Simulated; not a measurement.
**InAgTe2 (I-42d): G0W0 under other settings**

A base run on InAgTe2 (I-42d), then changed inputs.

Program: an electronic-structure code. Level of theory: G0W0 on PBE, plane waves, PAW; PAW set soft_1. Results are calculated unless marked as measured.

In doubt: one-shot GW on d or f shells is unsure, so the values of those runs are not to be relied on.

## (1) The starting structure

Symmetry: I-42d, No. 122, tetragonal system. The conventional cell has a = 6.467 Å, b = 6.467 Å, c = 12.633 Å, α = 90.00°, β = 90.00°, γ = 90.00°. Nearest to In lie 4 Te at 2.74 Å. Nearest to Ag lie 4 Te at 2.82 Å. Nearest to Te lie 2 In at 2.74 Å and 2 Ag at 2.82 Å. Farther neighbours and most contacts between anions are not listed.

The cell and positions come from the Crystallography Open Database and are kept as given unless a step says otherwise. Spin-orbit coupling is left out unless a step names it.

## (2) The base run: 4×4×4 mesh, 461 empty bands, screening to 84 eV, PAW set soft_1 files

Now the one-shot GW correction: screening in the RPA, then the self-energy of the levels asked for. This step takes PAW set soft_1 files.

The input, input.yaml:

```yaml
crystal:
  lattice:
    - [-3.2336, 3.2336, 6.31655]
    - [3.2336, -3.2336, 6.31655]
    - [3.2336, 3.2336, -6.31655]
  atoms:
    - { symbol: In, position: [0.5, 0.5, 0.0] }
    - { symbol: In, position: [0.25, 0.75, 0.5] }
    - { symbol: Ag, position: [0.0, 0.0, 0.0] }
    - { symbol: Ag, position: [0.75, 0.25, 0.5] }
    - { symbol: Te, position: [0.375, 0.3868, 0.5118] }
    - { symbol: Te, position: [0.6132, 0.125, 0.9882] }
    - { symbol: Te, position: [0.875, 0.8632, 0.4882] }
    - { symbol: Te, position: [0.1368, 0.625, 0.0118] }
kpoints:
  mp_grid: { grid: [4, 4, 4] }
hamiltonian:
  xc: pbe
  pseudopotentials: { kind: paw, paw: { folder: soft_1 } }
scf:
  occupations: { method: fixed }
gw:
  n_empty_bands: 461
  ecut_chi: 84
  qp_bands: [v2, c2]
  qp_kpoints: band_edges
  screening: { model: contour_deformation }
```

On the command line:

```bash
dft run input.yaml --threads 3 --pin off --max-ram 92160MiB --backend cuda --events-out ev --progress --plain --runs-dir out --devices 1 --max-vram 13GiB
```

Numbers of over 12 decimals in the logs are rounded to 6 here.

The log of the run:

```text
GPUs: using 1 of 1 available (devices: 1).
Engine: dft, x86_64-unknown-linux-gnu
Pseudopotentials: kind: paw
Pseudopotential: In, paw, valence charge 13, recommended cutoff 420 eV (normal), soft_1/In.paw
Pseudopotential: Ag, paw, valence charge 19, recommended cutoff 420 eV (normal), soft_1/Ag.paw
Pseudopotential: Te, paw, valence charge 16, recommended cutoff 420 eV (normal), soft_1/Te.paw
Functional definition: PBE
  parameter kappa = 0.804
  parameter beta = 0.066725
  exchange = pbe_x(kappa = kappa, mu = beta*pi^2/3)
  correlation = pbe_c(beta = beta)
device memory: the entry about to start is reckoned to put 4.7 GiB on a device that reports 44.8 GiB free (of which the cap on the GPU budget leaves the run 13.0 GiB)
GPU FFT provider: cuFFT
GPU libraries: cuBLAS 13.8.2, cuFFT 12.4.0, cuSOLVER 12.3.4
Crystal: 8 atoms, lattice volume = 264.188 Å³
Basis set: ecut = 420 eV, 5149 PW (Γ)
Bands: 77, of which v1, the nominal top of the filled ones, is band 64 counted from 1 (63 counted from 0)
Symmetry: 8 space group operations
Space group: I-42d (ITA 122), of the structure as read, at distance tolerance 6.4e-5 Å
k-points: 13 of 64 (time reversal used)
Non-local potential: In, projectors of the file, l = 0: 2, l = 1: 2, l = 2: 2, l = 3: 1
Non-local potential: Ag, projectors of the file, l = 0: 3, l = 1: 2, l = 2: 2, l = 3: 1
Non-local potential: Te, projectors of the file, l = 0: 2, l = 1: 2, l = 2: 2, l = 3: 1
PAW form: soft (Blöchl's): semilocal exchange-correlation on the pseudo side does not see the compensation charge
PAW one-centre angular grid: In, 590 points (default); XC on 64 Gauss nodes
PAW one-centre angular grid: Ag, 590 points (default); XC on 64 Gauss nodes
PAW one-centre angular grid: Te, 590 points (default); XC on 64 Gauss nodes
Initial density: superposition of atomic densities (chi_scale 0.1, normalization cell, long waves kept (reshape's long-wave potential 0.01 eV rms))
Initial wavefunctions: pseudopotential atomic-orbital guess
GPU buffer pool allocated for 157464 grid points (all kernels)
GPU transforms: local potential and band sums: pruned to the plane-wave sphere, on 54×54×54
Functional: x = pbe(κ = 0.804, μ = 0.219515), c = pbe(β = 0.066725)
SCF iter   1: F=—  HF=-54299.366569 eV  |F-HF|=—  |Δ(HF+E_count)|=         —  Δρ=2.18e-2  dr2=1.16e0  ethr=3.10e-3  ⟨swp⟩=4.9  Hψ=3198  notcnv=0  defer=143
preconditioner: auto → Resta (q_TF=auto, 2.418 Å⁻¹)  ε∞=3.9  [insulator: Δε(μ)=0.297 eV  Ē_g=11.326 eV  n_scr=68 (ndim 8)  ℏωp=19.4 eV  f_vac=0.096  ε∞_Penn≈3.9]
SCF iter   2: F=—  HF=-54299.242771 eV  |F-HF|=—  |Δ(HF+E_count)|=   1.24e-1  Δρ=1.15e-2  dr2=2.77e-1  ethr=9.07e-4  ⟨swp⟩=2.0  Hψ=1419  notcnv=0  defer=143
[...]
E_xc         = -1090.799661
  E_vxc        = -985.235790  (∫ρ·V_xc dr)
  E_paw        = -35025.149142  (= ΣΔE_a)
  E_vpaw       = -3156.467561  (= ΣTr[D̂ρ^β])
  E_aug_tail   = 0.001363  (compensation charges beyond the density's cutoff)
  E_ewald      = -12510.665858
  E_smearing   = -0.000000  (= −TS)
  E_closure    = -0.000000  (closes the sum)
  Σ components = -54299.237822   (vs F -54299.237822, Δ=0.00e0)
--- Band table (eV; the first three rows and the last of 13) ---
  k-point 0: bands = [... 60 lower, 5.8432, 7.5499, 7.5499, 7.6489, 8.0668, 9.8333, 9.9594, 11.2617, ... 9 higher]
  k-point 1: bands = [... 60 lower, 6.2275, 6.3884, 6.9443, 7.3858, 9.2979, 9.9327, 10.6340, 10.8712, ... 9 higher]
  k-point 2: bands = [... 60 lower, 6.7944, 6.7944, 7.1311, 7.1311, 8.9331, 8.9331, 10.6067, 10.6067, ... 9 higher]
  k-point 12: bands = [... 60 lower, 6.3588, 6.3588, 6.7253, 6.7253, 9.5827, 9.5827, 9.8811, 9.8811, ... 9 higher]
--- G₀W₀: contour deformation, 8 samples at zero and on the imaginary axis and 2 off it, 64 q-points, 461 empty bands' worth ---
  eigenvalues of the whole cell's RPA ε∞ on this k-mesh (on a slab, of 1 + 4πα/V) = 19.9550, 19.9550, 29.1339; static W/v taken at q = 0 is 0.044414
  bands read: the sum over 525 bands ends inside a degenerate multiplet in 5 slots, whose members it reads at an even weight; the widest, k=0: bands 525 to 526 (counted from 1) at 1/2 each
  gw.qp_kpoints: band_edges: 9 of 13 stored k-points solved, in 1 pass; an edge of the gap read off the rows below is read off those points alone
    valence top: of the k-points left out ik 10 came nearest to being solved in a further pass, in band 64 (counted from 1, as in the quasiparticle table): it holds the edge there only if its correction is more favourable than any solved in that band by at least 0.511 eV; those differ by 0.093 eV
    conduction bottom: of the k-points left out ik 7 came nearest to being solved in a further pass, in band 66 (counted from 1, as in the quasiparticle table): it holds the edge there only if its correction is more favourable than any solved in that band by at least 1.014 eV; those differ by 0.270 eV
    ik  band        ε_KS         Σx   Σc(E_QP)       V_xc       Z   E_QP_lin       E_QP  E_QP is
     0    63      7.5499   -19.6074     1.7448   -17.5485  0.7240     7.2222     7.2358  root
     0    64      7.6489   -19.7787     1.7956   -17.6680  0.7234     7.3201     7.3338  root
     0    65      8.0668   -10.3137    -3.2845   -13.8143  0.7476     8.2875     8.2827  root
     0    66      9.8333    -6.7706    -3.4244   -10.1577  0.7494     9.7961     9.7959  root
     1    63      6.9443   -19.2418     2.2108   -16.6439  0.7124     6.5270     6.5572  root
     1    64      7.3858   -19.4457     1.8726   -17.2324  0.7215     7.0274     7.0452  root
     1    65      9.2979   -10.9087    -3.3512   -14.4996  0.7339     9.5442     9.5376  root
     1    66      9.9327    -9.3457    -3.5966   -13.1291  0.7347    10.1231    10.1194  root
[...]
12    63      6.7253   -18.9148     2.3231   -16.1838  0.7102     6.2745     6.3174  root
    12    64      6.7253   -18.9148     2.3231   -16.1838  0.7102     6.2745     6.3174  root
    12    65      9.5827   -10.2355    -3.3908   -13.8127  0.7348     9.7727     9.7691  root
    12    66      9.5827   -10.2355    -3.3908   -13.8127  0.7348     9.7727     9.7691  root
[key lines of the parts left out:]
SCF converged after 9 iterations
Free energy (F): -54299.237822 eV
Fermi energy:    7.648886 eV
```

Elapsed: 72 s, on 1 × NVIDIA H100 80GB HBM3 (shared by 6 runs) with 3 threads of AMD EPYC 7R13 (Zen 3), shared host; peak memory 2.4 GiB; 1.7 min of CPU time.

Numbers from this step:

```
bands summed                                 : 525
RPA ε∞ on this mesh (eigenvalues)            : 19.96, 19.96, 29.13
plane waves in the screening matrix          : 445
q-points in the mesh                         : 64
G0W0 gap on the mesh                         : 0.9488 eV
k of the valence top                         : 0, 0, 0
k of the conduction bottom                   : 0, 0, 0
starting gap on the mesh                     : 0.4179 eV
Z at the valence top                         : 0.7234
Z at the conduction bottom                   : 0.7476
least direct G0W0 gap on the computed points : 0.9488 eV
```

The gap on the mesh goes from 0.42 eV to 0.95 eV, a correction of +0.53 eV. Between the two edge states, bare exchange in place of the xc potential would open the gap by 5.61 eV, and correlation takes back 5.08 eV.

## (3) Variant: coarser q mesh

Edit input.yaml of step 2 so:

```diff
@@ -22,4 +22,4 @@
 gw:
-  n_empty_bands: 461
-  ecut_chi: 84
+  n_empty_bands: 599
+  ecut_chi: 100
   qp_bands: [v2, c2]
@@ -27 +27,2 @@
   screening: { model: contour_deformation }
+  q_mesh: [2, 2, 2]
```

The log of the run:

```text
GPUs: using 1 of 1 available (devices: 1).
[...]
GPU FFT provider: cuFFT
GPU libraries: cuBLAS 13.8.2, cuFFT 12.4.0, cuSOLVER 12.3.4
Crystal: 8 atoms, lattice volume = 264.188 Å³
Basis set: ecut = 420 eV, 5149 PW (Γ)
Bands: 77, of which v1, the nominal top of the filled ones, is band 64 counted from 1 (63 counted from 0)
[... 1 set-up line as in the run before ...]
[...]
k-points: 13 of 64 (time reversal used)
[...]
GPU buffer pool allocated for 157464 grid points (all kernels)
[...]
SCF iter   1: F=—  HF=-54299.366569 eV  |F-HF|=—  |Δ(HF+E_count)|=         —  Δρ=2.18e-2  dr2=1.16e0  ethr=3.10e-3  ⟨swp⟩=4.9  Hψ=3198  notcnv=0  defer=143
[...]
SCF iter   9: F=-54299.237822 eV  HF=-54299.237822 eV  |F-HF|=4.35e-8  |Δ(HF+E_count)|=   2.57e-7  Δρ=2.64e-6  dr2=2.34e-8  ethr=7.81e-11  ⟨swp⟩=14.7  Hψ=5216  notcnv=0
SCF 1 converged in 9 iterations: F = -54299.237822 eV  dr2 = 2.34e-8
[...]
NSCF: frozen V_eff on 13 k-points
[...]
G₀W₀ screening: q 1/4
[... further progress lines ...]
[...]
SCF converged after 9 iterations
Free energy (F): -54299.237822 eV
[...]
Internal energy: -54299.237822 eV  (E = F + TS)
E sigma→0 (E₀):  -54299.237822 eV
Fermi energy:    7.648886 eV
[...]
--- Band table (eV; the first three rows and the last of 13) ---
  k-point 0: bands = [... 60 lower, 5.8432, 7.5499, 7.5499, 7.6489, 8.0668, 9.8333, 9.9594, 11.2617, ... 9 higher]
  k-point 1: bands = [... 60 lower, 6.2275, 6.3884, 6.9443, 7.3858, 9.2979, 9.9327, 10.6340, 10.8712, ... 9 higher]
  k-point 2: bands = [... 60 lower, 6.7944, 6.7944, 7.1311, 7.1311, 8.9331, 8.9331, 10.6067, 10.6067, ... 9 higher]
  k-point 12: bands = [... 60 lower, 6.3588, 6.3588, 6.7253, 6.7253, 9.5827, 9.5827, 9.8811, 9.8811, ... 9 higher]
[...]
0    63      7.5499   -19.8843     1.9995   -17.5485  0.6848     7.1830     7.2136  root
     0    64      7.6489   -20.0937     2.0841   -17.6680  0.6840     7.2748     7.3072  root
     0    65      8.0668    -9.7875    -3.8969   -13.8143  0.7026     8.1992     8.1966  root
     0    66      9.8333    -6.6439    -3.6383   -10.1577  0.7073     9.7109     9.7088  root
     1    63      6.9443   -19.3702     2.3469   -16.6439  0.6777     6.5156     6.5649  root
     1    64      7.3858   -19.7149     2.1275   -17.2324  0.6826     6.9936     7.0308  root
     1    65      9.2979   -10.6904    -3.6859   -14.4996  0.6948     9.4236     9.4213  root
     1    66      9.9327    -9.2191    -3.8355   -13.1291  0.6958    10.0080    10.0072  root
[...]
12    63      6.7253   -19.0875     2.5036   -16.1838  0.6744     6.2585     6.3253  root
    12    64      6.7253   -19.0875     2.5036   -16.1838  0.6744     6.2585     6.3253  root
    12    65      9.5827   -10.1151    -3.6244   -13.8127  0.6957     9.6566     9.6559  root
    12    66      9.5827   -10.1151    -3.6244   -13.8127  0.6957     9.6566     9.6559  root
```

It took 33 s on 1 × NVIDIA H100 80GB HBM3 (shared by 6 runs) with 3 threads; peak memory 2.4 GiB; 56 s of CPU time.

Against the base:

| setting | base | variant |
| --- | --- | --- |
| empty bands | 461 | 599 |
| screening cutoff (eV) | 84 | 100 |
| q mesh | - | [2, 2, 2] |

| quantity | variant | base |
| --- | --- | --- |
| starting gap on the mesh | 0.418 | 0.418 |
| G0W0 gap on the mesh | 0.889 | 0.949 |
| least direct G0W0 gap on the computed points | 0.889 | 0.949 |
| Z at the valence top | 0.684 | 0.723 |
| Z at the conduction bottom | 0.703 | 0.748 |

## (4) Variant: wider window of levels

Edit input.yaml of step 3 so:

```diff
@@ -24,5 +24,4 @@
   ecut_chi: 100
-  qp_bands: [v2, c2]
-  qp_kpoints: band_edges
+  qp_bands: [v8, c6]
+  qp_kpoints: [[0, 0, 0]]
   screening: { model: contour_deformation }
-  q_mesh: [2, 2, 2]
```

The log of the run:

```text
GPUs: using 1 of 1 available (devices: 1).
[...]
GPU FFT provider: cuFFT
GPU libraries: cuBLAS 13.8.2, cuFFT 12.4.0, cuSOLVER 12.3.4
Crystal: 8 atoms, lattice volume = 264.188 Å³
Basis set: ecut = 420 eV, 5149 PW (Γ)
Bands: 77, of which v1, the nominal top of the filled ones, is band 64 counted from 1 (63 counted from 0)
[... 1 set-up line as in the run before ...]
[...]
k-points: 13 of 64 (time reversal used)
[...]
GPU buffer pool allocated for 157464 grid points (all kernels)
[...]
SCF iter   1: F=—  HF=-54299.366569 eV  |F-HF|=—  |Δ(HF+E_count)|=         —  Δρ=2.18e-2  dr2=1.16e0  ethr=3.10e-3  ⟨swp⟩=4.9  Hψ=3198  notcnv=0  defer=143
[...]
SCF iter   9: F=-54299.237822 eV  HF=-54299.237822 eV  |F-HF|=4.35e-8  |Δ(HF+E_count)|=   2.57e-7  Δρ=2.64e-6  dr2=2.34e-8  ethr=7.81e-11  ⟨swp⟩=14.7  Hψ=5216  notcnv=0
SCF 1 converged in 9 iterations: F = -54299.237822 eV  dr2 = 2.34e-8
[...]
G₀W₀ screening: q 1/13
[... further progress lines ...]
[...]
SCF converged after 9 iterations
Free energy (F): -54299.237822 eV
[...]
Internal energy: -54299.237822 eV  (E = F + TS)
E sigma→0 (E₀):  -54299.237822 eV
Fermi energy:    7.648886 eV
[...]
--- Band table (eV; the first three rows and the last of 13) ---
  k-point 0: bands = [... 60 lower, 5.8432, 7.5499, 7.5499, 7.6489, 8.0668, 9.8333, 9.9594, 11.2617, ... 9 higher]
  k-point 1: bands = [... 60 lower, 6.2275, 6.3884, 6.9443, 7.3858, 9.2979, 9.9327, 10.6340, 10.8712, ... 9 higher]
  k-point 2: bands = [... 60 lower, 6.7944, 6.7944, 7.1311, 7.1311, 8.9331, 8.9331, 10.6067, 10.6067, ... 9 higher]
  k-point 12: bands = [... 60 lower, 6.3588, 6.3588, 6.7253, 6.7253, 9.5827, 9.5827, 9.8811, 9.8811, ... 9 higher]
[...]
`?` marks the rows in doubt; gw_qp.tsv's column doubts and the gw_qp event give each row's grounds
[...]
0    57      4.5303   -17.0425     2.5617   -13.9758  0.6861     3.9826     4.0253  root ?
     0    58      5.1016   -22.9273     3.4399   -18.9889  0.6812     4.5666     4.6031  root ?
     0    59      5.4578   -23.0906     3.4574   -19.1392  0.6816     4.9197     4.9640  root ?
     0    60      5.8432   -18.0416     2.5164   -15.0087  0.6958     5.2769     5.3267  root ?
     0    61      5.8432   -18.0416     2.5164   -15.0087  0.6958     5.2769     5.3267  root ?
     0    62      7.5499   -19.6074     1.6779   -17.5485  0.7233     7.1414     7.1689  root
     0    63      7.5499   -19.6074     1.6779   -17.5485  0.7233     7.1414     7.1689  root
     0    64      7.6489   -19.7787     1.7289   -17.6680  0.7227     7.2394     7.2672  root
     0    65      8.0668   -10.3137    -3.3592   -13.8143  0.7471     8.2098     8.2080  root
     0    66      9.8333    -6.7706    -3.4647   -10.1577  0.7492     9.7562     9.7557  root
     0    67      9.9594    -9.3600    -3.6314   -13.1034  0.7350    10.0724    10.0713  root
     0    68     11.2617    -7.5788    -4.0754   -11.7720  0.7238    11.3808    11.3796  root
     0    69     11.2617    -7.5788    -4.0754   -11.7720  0.7238    11.3808    11.3796  root
     0    70     11.6221    -7.1752    -4.0594   -11.3256  0.7307    11.7138    11.7132  root
```

The job ended after 75 s (1 × NVIDIA H100 80GB HBM3 (shared by 6 runs) with 3 threads; peak memory 2.3 GiB).

Absolute levels on the run's own zero. QP, by row:

| k index | band | KS (eV) | Sigma_x (eV) | Sigma_c (eV) | Vxc (eV) | Z | QP linearised (eV) | QP (eV) | source | doubts |
| --- | --- | --- | --- | --- | --- | --- | --- | --- | --- | --- |
| 0 | 57 | 4.53 | -17.04 | 2.562 | -13.98 | 0.6861 | 3.983 | 4.025 | root | sigma_c_rises |
| 0 | 58 | 5.102 | -22.93 | 3.44 | -18.99 | 0.6812 | 4.567 | 4.603 | root | sigma_c_rises |
| 0 | 59 | 5.458 | -23.09 | 3.457 | -19.14 | 0.6816 | 4.92 | 4.964 | root | sigma_c_rises |
| 0 | 60 | 5.843 | -18.04 | 2.516 | -15.01 | 0.6958 | 5.277 | 5.327 | root | sigma_c_rises |
| 0 | 61 | 5.843 | -18.04 | 2.516 | -15.01 | 0.6958 | 5.277 | 5.327 | root | sigma_c_rises |
| 0 | 62 | 7.55 | -19.61 | 1.678 | -17.55 | 0.7233 | 7.141 | 7.169 | root |  |
| 0 | 63 | 7.55 | -19.61 | 1.678 | -17.55 | 0.7233 | 7.141 | 7.169 | root |  |
| 0 | 64 | 7.649 | -19.78 | 1.729 | -17.67 | 0.7227 | 7.239 | 7.267 | root |  |
| 0 | 65 | 8.067 | -10.31 | -3.359 | -13.81 | 0.7471 | 8.21 | 8.208 | root |  |
| 0 | 66 | 9.833 | -6.771 | -3.465 | -10.16 | 0.7492 | 9.756 | 9.756 | root |  |
| 0 | 67 | 9.959 | -9.36 | -3.631 | -13.1 | 0.735 | 10.07 | 10.07 | root |  |
| 0 | 68 | 11.26 | -7.579 | -4.075 | -11.77 | 0.7238 | 11.38 | 11.38 | root |  |
| 0 | 69 | 11.26 | -7.579 | -4.075 | -11.77 | 0.7238 | 11.38 | 11.38 | root |  |
| 0 | 70 | 11.62 | -7.175 | -4.059 | -11.33 | 0.7307 | 11.71 | 11.71 | root |  |

Against the base:

| setting | base | variant |
| --- | --- | --- |
| empty bands | 461 | 599 |
| screening cutoff (eV) | 84 | 100 |
| levels asked | v2 to c2 | v8 to c6 |
| points asked | band edges | [[0, 0, 0]] |

## (5) What came out

| Quantity | Value |
| --- | --- |
| base | 0.95 eV, 72 s |
| coarser q mesh | 0.89 eV, 33 s |
| wider window of levels | direct gap at the listed points 0.94 eV, 75 s |

In words: Coarser q mesh: the gap moves by −0.06 eV and the time by a factor of 0.46; such settings are too crude to quote. The variant differs from the base in empty bands, screening cutoff and q mesh together, so the change can't be laid to one of them. Wider window of levels: only the listed points were computed; the least direct gap there is 0.94 eV, with empty bands, screening cutoff, levels asked and points asked changed against the base. All runs here use a coarse mesh and modest cutoffs; they test settings and are not final values. The 4×4×4 mesh is coarse for this cell (its supercell is 31 Å along the shortest edge). The RPA ε∞ on it, from the PBE start, is 19.96 and 29.13; such meshes misread the long-range screening, most where the gap is narrow. A d shell, filled or nearly so, lies near the gap. One-shot GW converges very slowly in bands there, not always from below, and on a semilocal start the gap tends to come out low; starts rich in exact exchange can overshoot instead. The many-body steps are scalar-relativistic: spin-orbit coupling is not in them.

[Paths, hosts, dates, memory and timing lines, banners, echoed tables and standing remarks are left out of the program output.]

[Logs are printed without paths, hosts, clocks, repeated set-up lines and the standing remarks that a program may print on its own settings, such as how far it seeks lower states.]

[Runs of the session that timed out or met a known fault of the program may be left out.]

[Cells called generated may have been cut or substituted from an entry of the Crystallography Open Database or the Materials Project.]

[Hosts, paths, dates, database ids (printed as entryN), source tags and the programs' standing remarks are cut or masked in the printed files.]
